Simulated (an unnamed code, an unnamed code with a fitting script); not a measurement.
An input for the unnamed code (AlN (Fm-3m)):

```yaml
crystal:
  lattice:
    - [0.0, 2.0174691664, 2.0174691664]
    - [2.0174691664, 0.0, 2.0174691664]
    - [2.0174691664, 2.0174691664, 0.0]
  atoms:
    - { symbol: Al, position: [0.0, 0.0, 0.0] }
    - { symbol: "N", position: [0.5, 0.5, 0.5] }
kpoints:
  mp_grid: { grid: [7, 7, 7] }
hamiltonian:
  xc: lda
  pseudopotentials: { kind: paw, source: dft, frozen_core: stored }
scf:
  occupations: { method: fixed }
  convergence: { dr2_threshold: 1.0e-09 }
output:
  embedding: [{ level: hf }]
basis:
  ecutwfc: 1000
```

```sh
dft run input.yaml --threads 8 --pin off --max-ram 18432MiB --backend cpu --events-out ev --progress --plain --runs-dir out
```

**Question.** Estimate wall time and host memory on 8 threads of Arm Neoverse V2, shared host.

It took 44 s; on shared hardware allow 22 s to 89 s. Peak host memory was 3.2 GiB.

[Paths, hosts, dates, memory and timing lines, banners, echoed tables and standing remarks are left out of the program output.]

[Logs are printed without paths, hosts, clocks, repeated set-up lines and the standing remarks that a program may print on its own settings, such as how far it seeks lower states.]

[Runs of the session that timed out or met a known fault of the program may be left out.]

[Hosts, paths, dates, database ids (printed as entryN), source tags and the programs' standing remarks are cut or masked in the printed files.]
